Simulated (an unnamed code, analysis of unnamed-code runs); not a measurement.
# SiC (F-43m): B_Si, q = −1

Wanted: the geometry of B_Si at charge −1 in SiC (F-43m), and the states that it brings. We take a cell of 54 host atoms with 1 Si taken out and 1 B put in.

Method: plane-wave PAW DFT, PBE; relaxation and single points of a defect supercell at fixed charge in a uniform background, in the unnamed code.

**1. Starting point**

The cell holds 54 atoms: 26 Si, 27 C and 1 B. Cell: a = 9.290 Å, b = 9.290 Å, c = 9.290 Å, α = 60.0°, β = 60.0°, γ = 60.0°. It derives from SiC (space group F-43m). Nearest the centre at fractional (0.333, 0.667, 0.667): B35 at 0.00 Å, C18 at 1.90 Å, C36 at 1.90 Å, C30 at 1.90 Å, C34 at 1.90 Å, Si25 at 3.10 Å, Si17 at 3.10 Å, Si13 at 3.10 Å. The cell carries charge −1.

Structure file:

```xyz
54
Lattice="0.0000 6.5691 6.5691 6.5691 0.0000 6.5691 6.5691 6.5691 0.0000" Properties=species:S:1:pos:R:3 pbc="T T T"
Si    0.0000    0.0000    0.0000
C     1.0948    1.0948    1.0948
Si    2.1897    2.1897    0.0000
C     3.2845    3.2845    1.0948
Si    4.3794    4.3794    0.0000
C     5.4742    5.4742    1.0948
Si    2.1897    0.0000    2.1897
C     3.2845    1.0948    3.2845
Si    4.3794    2.1897    2.1897
C     5.4742    3.2845    3.2845
Si    6.5691    4.3794    2.1897
C     7.6639    5.4742    3.2845
Si    4.3794    0.0000    4.3794
C     5.4742    1.0948    5.4742
Si    6.5691    2.1897    4.3794
C     7.6639    3.2845    5.4742
Si    8.7588    4.3794    4.3794
C     9.8536    5.4742    5.4742
Si    0.0000    2.1897    2.1897
C     1.0948    3.2845    3.2845
Si    2.1897    4.3794    2.1897
C     3.2845    5.4742    3.2845
Si    4.3794    6.5691    2.1897
C     5.4742    7.6639    3.2845
Si    2.1897    2.1897    4.3794
C     3.2845    3.2845    5.4742
Si    4.3794    4.3794    4.3794
C     5.4742    5.4742    5.4742
Si    6.5691    6.5691    4.3794
C     7.6639    7.6639    5.4742
Si    4.3794    2.1897    6.5691
C     5.4742    3.2845    7.6639
Si    6.5691    4.3794    6.5691
C     7.6639    5.4742    7.6639
B     8.7588    6.5691    6.5691
C     9.8536    7.6639    7.6639
Si    0.0000    4.3794    4.3794
C     1.0948    5.4742    5.4742
Si    2.1897    6.5691    4.3794
C     3.2845    7.6639    5.4742
Si    4.3794    8.7588    4.3794
C     5.4742    9.8536    5.4742
Si    2.1897    4.3794    6.5691
C     3.2845    5.4742    7.6639
Si    4.3794    6.5691    6.5691
C     5.4742    7.6639    7.6639
Si    6.5691    8.7588    6.5691
C     7.6639    9.8536    7.6639
Si    4.3794    4.3794    8.7588
C     5.4742    5.4742    9.8536
Si    6.5691    6.5691    8.7588
C     7.6639    7.6639    9.8536
Si    8.7588    8.7588    8.7588
C     9.8536    9.8536    9.8536
```

The host's dielectric constants go in as inputs: 7.06 for the electrons alone, 10.43 with the ions, computed on the host (DFPT, PBEsol, on the r2SCAN cell), and a cell off the functional's own equilibrium shifts the ionic part.

The cell's shortest repeat is 9.3 Å.

**2. Relaxation, PBE**

Each atom starts 0.05 Å or so off its site in a random direction: a symmetric start keeps its symmetry, and would miss off-centre moves and Jahn–Teller distortions. Forces are taken at the zone centre alone. The cell holds 1 electron more than the neutral one, with a uniform background that keeps it neutral on the whole.

Contents of qm1.relax_smeared/input.yaml:

```yaml
crystal:
  lattice:
    - [0.0, 2.18969493, 2.18969493]
    - [2.18969493, 0.0, 2.18969493]
    - [2.18969493, 2.18969493, 0.0]
  atoms:
    - { symbol: Si, position: [0.0, 0.0, 0.0] }
    - { symbol: C, position: [0.25, 0.25, 0.25] }
  supercell: [3, 3, 3]
  defects: [{ substitution: { at: 34, symbol: B } }]
total_charge: -1
basis:
  ecutwfc: 420
  xc_grid: 2
hamiltonian:
  xc: pbe
  pseudopotentials: { kind: paw, paw: { folder: soft_1 } }
kpoints:
  mp_grid: { grid: [1, 1, 1] }
scf:
  occupations: { method: fermi_dirac, width: 0.01 }
  max_iter: 80
output:
  forces: true
  charged_corrections: { epsilon: 7.06, static_epsilon: 10.43 }
relax:
  f_tol: 0.01
  max_steps: 80
  random_displacement: { amplitude: 0.05, seed: 4575 }
checkpoint:
  write: "../qm1.relax_smeared.run"
  compress: false
  write_wavefunctions: true
  write_every: 100000
```

The run is started by

```sh
> dft run input.yaml --threads 4 --pin off --max-ram 7536MiB --backend cpu --events-out ev --progress --plain --runs-dir out
```

Numbers of over 12 decimals in the logs are rounded to 6 here.

The log of the run:

```text
[... repeated set-up lines and file paths are left out, and long positions are rounded to six places ...]
Engine: dft, aarch64-unknown-linux-gnu
Pseudopotentials: kind: paw
Pseudopotential: Si, paw, valence charge 4, recommended cutoff 420 eV (normal), soft_1/Si.paw
Pseudopotential: C, paw, valence charge 4, recommended cutoff 420 eV (normal), soft_1/C.paw
Pseudopotential: B, paw, valence charge 3, recommended cutoff 420 eV (normal), soft_1/B.paw
Functional definition: PBE
  parameter kappa = 0.804
  parameter beta = 0.066725
  exchange = pbe_x(kappa = kappa, mu = beta*pi^2/3)
  correlation = pbe_c(beta = beta)
Crystal: 54 atoms, lattice volume = 566.950 Å³
Basis set: ecut = 420 eV, 11017 PW (Γ), exchange–correlation on 128×128×128 points (8 copies of the dense FFT grid, shifted against one another)
Bands: 162, of which v1, the nominal top of the filled ones, is band 108 counted from 1 (107 counted from 0)
Symmetry: 1 space group operations
k-points: 1
Non-local potential: Si, projectors of the file, l = 0: 2, l = 1: 2, l = 2: 1
Non-local potential: C, projectors of the file, l = 0: 2, l = 1: 2, l = 2: 1
Non-local potential: B, projectors of the file, l = 0: 2, l = 1: 2, l = 2: 1
PAW form: soft (Blöchl's): semilocal exchange-correlation on the pseudo side does not see the compensation charge
PAW one-centre angular grid: Si, 110 points (default); XC on 64 Gauss nodes
PAW one-centre angular grid: C, 110 points (default); XC on 64 Gauss nodes
PAW one-centre angular grid: B, 110 points (default); XC on 64 Gauss nodes
Initial density: superposition of atomic densities (chi_scale 0.1, normalization cell, long waves kept (reshape's long-wave potential 0.04 eV rms))
Initial wavefunctions: pseudopotential atomic-orbital guess
Functional: x = pbe(κ = 0.804, μ = 0.219515), c = pbe(β = 0.066725)
SCF iter   1: F=—  HF=-23488.930625 eV  |F-HF|=—  |Δ(HF+E_count)|=         —  Δρ=1.39e-1  dr2=1.36e2  ethr=3.10e-3  ⟨swp⟩=6.0  Hψ=723  notcnv=0  defer=15
preconditioner: auto → Resta (q_TF=auto, 2.323 Å⁻¹)  ε∞=4.5  [insulator: Δε(μ)=4.037 eV  Ē_g=12.338 eV  σ=0.010 eV  W_gap=1.00  n_scr=112 (ndim 8)  ℏωp=22.9 eV  f_vac=0.000  D(μ)=0.00/eV (n_scr^D=0)  ε∞_Penn≈4.5]
SCF iter   2: F=—  HF=-23449.168553 eV  |F-HF|=—  |Δ(HF+E_count)|=    3.98e1  Δρ=4.93e-2  dr2=1.28e1  ethr=3.10e-3  ⟨swp⟩=4.0  Hψ=388  notcnv=0  defer=48
SCF iter   3: F=—  HF=-23446.393881 eV  |F-HF|=—  |Δ(HF+E_count)|=    2.77e0  Δρ=1.94e-2  dr2=1.48e0  ethr=3.10e-3  ⟨swp⟩=2.0  Hψ=228  notcnv=0  defer=48
SCF iter   4: F=—  HF=-23446.354745 eV  |F-HF|=—  |Δ(HF+E_count)|=   3.91e-2  Δρ=2.27e-3  dr2=3.06e-2  ethr=6.86e-4  ⟨swp⟩=2.0  Hψ=193  notcnv=0  defer=48
SCF iter   5: F=—  HF=-23446.369269 eV  |F-HF|=—  |Δ(HF+E_count)|=   1.45e-2  Δρ=9.95e-4  dr2=4.22e-3  ethr=1.42e-5  ⟨swp⟩=3.0  Hψ=221  notcnv=0  defer=48
SCF iter   6: F=—  HF=-23446.372278 eV  |F-HF|=—  |Δ(HF+E_count)|=   3.01e-3  Δρ=2.38e-4  dr2=3.31e-4  ethr=1.96e-6  ⟨swp⟩=2.0  Hψ=228  notcnv=0  defer=48
SCF iter   7: F=—  HF=-23446.372773 eV  |F-HF|=—  |Δ(HF+E_count)|=   4.95e-4  Δρ=4.12e-5  dr2=6.61e-6  ethr=1.53e-7  ⟨swp⟩=2.0  Hψ=209  notcnv=0  defer=48
SCF iter   8: F=-23446.372778 eV  HF=-23446.372778 eV  |F-HF|=4.94e-7  |Δ(HF+E_count)|=   5.86e-6  Δρ=1.36e-5  dr2=1.15e-6  ethr=1.16e-9  ⟨swp⟩=5.0  Hψ=570  notcnv=0
SCF 1 converged in 8 iterations: F = -23446.372778 eV  dr2 = 1.15e-6
  greatest PAW one-centre occupation: 0.636 electrons in one spin orbital (limit 2), on the C atom at site 47 (counted from 0), in its partial waves of l = 0
relax step   1: F+E_penalty+E_count = -23446.37277788 eV  Δ(F+E_penalty+E_count) = +0.000e0 eV  max|allowed force component| = 2.281e0 eV/Å  Δτ_max = 0.0000 Å  (8 SCF iters, dr2 threshold 2.50e-6 eV, accepted)
[... the SCF cycles and remarks between the steps are left out from here to the last step ...]
relax step   2: F+E_penalty+E_count = -23447.81071886 eV  Δ(F+E_penalty+E_count) = -1.438e0 eV  max|allowed force component| = 1.036e0 eV/Å  Δτ_max = 0.0972 Å  (5 SCF iters, dr2 threshold 1.00e-4 eV, accepted)
relax step   3: F+E_penalty+E_count = -23448.27303377 eV  Δ(F+E_penalty+E_count) = -4.623e-1 eV  max|allowed force component| = 9.618e-2 eV/Å  Δτ_max = 0.0428 Å  (5 SCF iters, dr2 threshold 6.71e-5 eV, accepted)
relax step   4: F+E_penalty+E_count = -23448.27680179 eV  Δ(F+E_penalty+E_count) = -3.768e-3 eV  max|allowed force component| = 1.380e-3 eV/Å  Δτ_max = 0.0059 Å  (5 SCF iters, dr2 threshold 5.78e-7 eV, accepted)
iter 1 solved again at ethr=4.93e-11 eV; its pass at ethr=3.10e-3 eV (dr2=1.07e-7 eV) is discarded
SCF iter   1: F=—  HF=-23448.276838 eV  |F-HF|=—  |Δ(HF+E_count)|=         —  Δρ=4.30e-6  dr2=1.05e-7  ethr=4.93e-11  ⟨swp⟩=1.0  Hψ=453  notcnv=0  defer=48
SCF iter   2: F=-23448.276802 eV  HF=-23448.276802 eV  |F-HF|=1.07e-8  |Δ(HF+E_count)|=   3.60e-5  Δρ=2.55e-6  dr2=3.36e-8  ethr=4.63e-11  ⟨swp⟩=3.0  Hψ=558  notcnv=0
SCF 5 converged in 2 iterations: F = -23448.276802 eV  dr2 = 3.36e-8
relax step   5: F+E_penalty+E_count = -23448.27680182 eV  Δ(F+E_penalty+E_count) = -2.237e-8 eV  max|allowed force component| = 1.369e-3 eV/Å  Δτ_max = 0.0000 Å  (2 SCF iters, accepted)
NSCF: frozen V_eff on 1 k-points
the band table was solved once a step of the walk had ended and its energy, with any forces and stress, was formed, with the checks that follow a solve (903 applications of the Hamiltonian). They found nothing against the state; [...]
SCF converged after 2 iterations
Free energy (F): -23448.276802 eV
Harris-Foulkes:  -23448.276802 eV  (|F-HF|=1.07e-8)
Internal energy: -23448.276802 eV  (E = F + TS)
E sigma→0 (E₀):  -23448.276802 eV
Fermi energy:    10.604847 eV
--- Per-component energies (eV) ---
  E_band       = 756.941511
  E_kinetic    = 3632.858528
  E_local      = -2659.127750  (includes V_loc(G=0)·N_el)
  E_nonlocal   = 1187.836624
  E_hartree    = 887.657388
  E_xc         = -2826.116052
  E_vxc        = -2921.695113  (∫ρ·V_xc dr)
  E_paw        = -16084.133701  (= ΣΔE_a)
  E_vpaw       = -258.246883  (= ΣTr[D̂ρ^β])
  E_aug_tail   = 0.001383  (compensation charges beyond the density's cutoff)
  E_ewald      = -7587.253222
  E_smearing   = -0.000000  (= −TS)
  E_closure    = 0.000000  (closes the sum)
  E_deformation_potential = -17.593685  (in the stress; not in F)
  Σ components = -23448.276802   (vs F -23448.276802, Δ=0.00e0)
--- Forces (eV/Å), atoms counted from 1 ---
  atom   1  Si     0.00037336    -0.00001311     0.00011116
  atom   2  C     -0.00019266    -0.00012531     0.00023646
  [... 15 atoms left out ...]
  atom  18  C      0.00072315    -0.00024469    -0.00077785
  [... 4 atoms left out ...]
  atom  23  Si    -0.00136921    -0.00023097    -0.00033891
  [... 1 atom left out ...]
  atom  25  Si     0.00041135    -0.00062958     0.00079531
  [... 4 atoms left out ...]
  atom  30  C     -0.00068482     0.00060872    -0.00071509
  atom  31  Si    -0.00031097    -0.00118782    -0.00017881
  [... 2 atoms left out ...]
  atom  34  C     -0.00096795    -0.00029206     0.00044562
  atom  35  B      0.00003190    -0.00067445     0.00042863
  atom  36  C      0.00058658     0.00032585     0.00017060
  [... 10 atoms left out ...]
  atom  47  Si     0.00035546     0.00027993    -0.00036943
  [... 5 atoms left out ...]
  atom  53  Si    -0.00034509    -0.00094842    -0.00008704
  [... 1 atom left out ...]
  max |Σ_I F_I| component: 7.86e-6 eV/Å
--- Charged-cell corrections in eV (Makov–Payne, q = -1.000 e, ε = 10.430) ---
  F (periodic)     = -23448.276802  (uncorrected; the corrections below are reported, never added to it)
  E_corr1          = +0.240896  (monopole, q²α_M/2εL)
  F Makov-Payne    = -23448.035906  (F + E_corr1; no measured alignment; for a localised charge, not one spread in a band: unchecked)
  no potential alignment in this run, which stands beside a crystal: run the host's input off dft write-host-input, and read the two finished runs by dft place-levels (neither reads a slab, a wire or a sheet, whose cell leaves a vacuum)
--- Band table (eV) ---
  k-point 0: bands = ["-6.0286", "-4.0672", "-4.0337", "-4.0336", [... 154 left out ...] "16.8080", "16.8081", "18.2174", "18.2174"]
--- Relaxed structure (5 steps of the walk, 5 accepted, 0 SCFs on fresh bases) ---
  F+E_penalty+E_count = -23448.27680182 eV   max|allowed force component| = 1.369e-3 eV/Å
  atoms:
    - { symbol: Si, position: [-0.001078, 0.000695, -0.000129] }
    - { symbol: C, position: [0.081913, 0.084362, 0.083542] }
    [... 15 atoms left out ...]
    - { symbol: C, position: [0.095412, 0.746545, 0.745696] }
    [... 4 atoms left out ...]
    - { symbol: Si, position: [0.332449, -0.003611, 0.667409] }
    [... 1 atom left out ...]
    - { symbol: Si, position: [0.332462, 0.337939, -0.004449] }
    [... 4 atoms left out ...]
    - { symbol: C, position: [0.410757, 0.431201, 0.745697] }
    - { symbol: Si, position: [0.332468, 0.668220, -0.004440] }
    [... 2 atoms left out ...]
    - { symbol: C, position: [0.410757, 0.746541, 0.430358] }
    - { symbol: B, position: [0.331924, 0.667700, 0.666869] }
    - { symbol: C, position: [0.410763, 0.746534, 0.745707] }
    [... 10 atoms left out ...]
    - { symbol: Si, position: [0.660608, 0.337958, 0.667385] }
    [... 5 atoms left out ...]
    - { symbol: Si, position: [0.660613, 0.668232, 0.667402] }
    [... 1 atom left out ...]
```

It took 8.8 s on 4 threads of Arm Neoverse V2, shared host; peak memory 0.65 GiB.

Relaxation path:

```
step  energy less that of the first step (eV)  largest force component (eV/Å)
   1                                   0.0000                          2.2807
   2                                  -1.4379                          1.0360
   3                                  -1.9003                          0.0962
   4                                  -1.9040                          0.0014
   5                                  -1.9040                          0.0014
```

The atoms that moved most (Å, from the sites as typed, ahead of the random displacement, the mean shift of all atoms taken out):

```
atom      dx      dy      dz  length
 C30   0.059  -0.059   0.059   0.102
 C34   0.059   0.059  -0.059   0.102
 C18  -0.059   0.059   0.059   0.102
 C36  -0.059  -0.059  -0.059   0.102
Si13  -0.027  -0.007   0.027   0.039
Si47   0.027  -0.027  -0.007   0.039
Si33   0.027   0.027   0.007   0.039
Si29   0.027   0.007   0.027   0.039
```

The largest force component ends at 0.0014 eV/Å, within the tolerance of 0.01 eV/Å. The energy fell by 1.90 eV, counted from the randomly displaced start.

Neighbours of B35 at the end:

```
atom  distance (Å)
 C30         1.794
 C36         1.794
 C34         1.794
 C18         1.794
Si13         3.058
Si47         3.058
Si29         3.058
Si33         3.058
Si23         3.059
Si25         3.059
Si53         3.059
Si31         3.059
Si21         3.059
Si17         3.059
Si51         3.059
 Si5         3.059
```

(Continued in part 2 of 2.)

[Logs are printed without paths, hosts, clocks, repeated set-up lines and the standing remarks that a program may print on its own settings, such as how far it seeks lower states.]

[Hosts, paths, dates, database ids (printed as entryN), source tags and the programs' standing remarks are cut or masked in the printed files.]

[A defect's name tells the site on which it was built; relaxed atoms can leave that site.]

[For some hosts the program warned that the k-mesh of the response run may be too coarse for force constants and the static dielectric constant; such warnings are not shown here.]
